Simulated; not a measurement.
```xyz
3
Lattice="-2.0344 2.0344 3.9786 2.0344 -2.0344 3.9786 2.0344 2.0344 -3.9786" Properties=species:S:1:pos:R:3 pbc="T T T"
Ca    0.0000    0.0000    0.0000
P     0.0000    0.0000    5.0188
P     0.0000    0.0000    2.9383
```

Q: What reflectivity and colour does the program, PBE, independent particles, without spin-orbit coupling, line width 0.1 eV (Gaussian), carrier damping 0.1 eV give for this metal?

A: Reflectivity along the first axis:

| E (eV) | R (%) |
| --- | --- |
| 1.00 | 65.6 |
| 1.25 | 64.7 |
| 1.50 | 65.4 |
| 1.75 | 39.8 |
| 2.00 | 11.0 |
| 2.25 | 15.6 |
| 2.50 | 20.4 |
| 2.75 | 21.4 |
| 3.00 | 25.9 |
| 3.25 | 33.4 |
| 3.50 | 36.8 |
| 3.75 | 37.9 |
| 4.00 | 32.4 |
| 4.25 | 30.2 |
| 4.50 | 28.6 |
| 4.75 | 26.3 |
| 5.00 | 24.6 |

The colour is faintly blue: CIE x = 0.285, y = 0.306, luminous reflectivity 22 % under D65, from the mean over the axes. The mesh is 14×14×14, and the carriers' damping is typed.

Note: cells built here by substitution need not match a known phase.

Measured cost of the runs behind these results (PBE, CaP2, 3 atoms, cutoff 420 eV), all on 2 threads of Arm Neoverse V2, shared host:

| run | k-mesh | dense mesh | wall time |
| --- | --- | --- | --- |
| cell relaxation | 7×7×7 | – | 12 s |
| SCF and bands | 8×8×8 | – | 2.9 s |
| SCF and optical response | 10×10×10 | 14×14×14 | 1.9 min |

[Logs are printed without paths, hosts, clocks, repeated set-up lines and the standing remarks that a program may print on its own settings, such as how far it seeks lower states.]
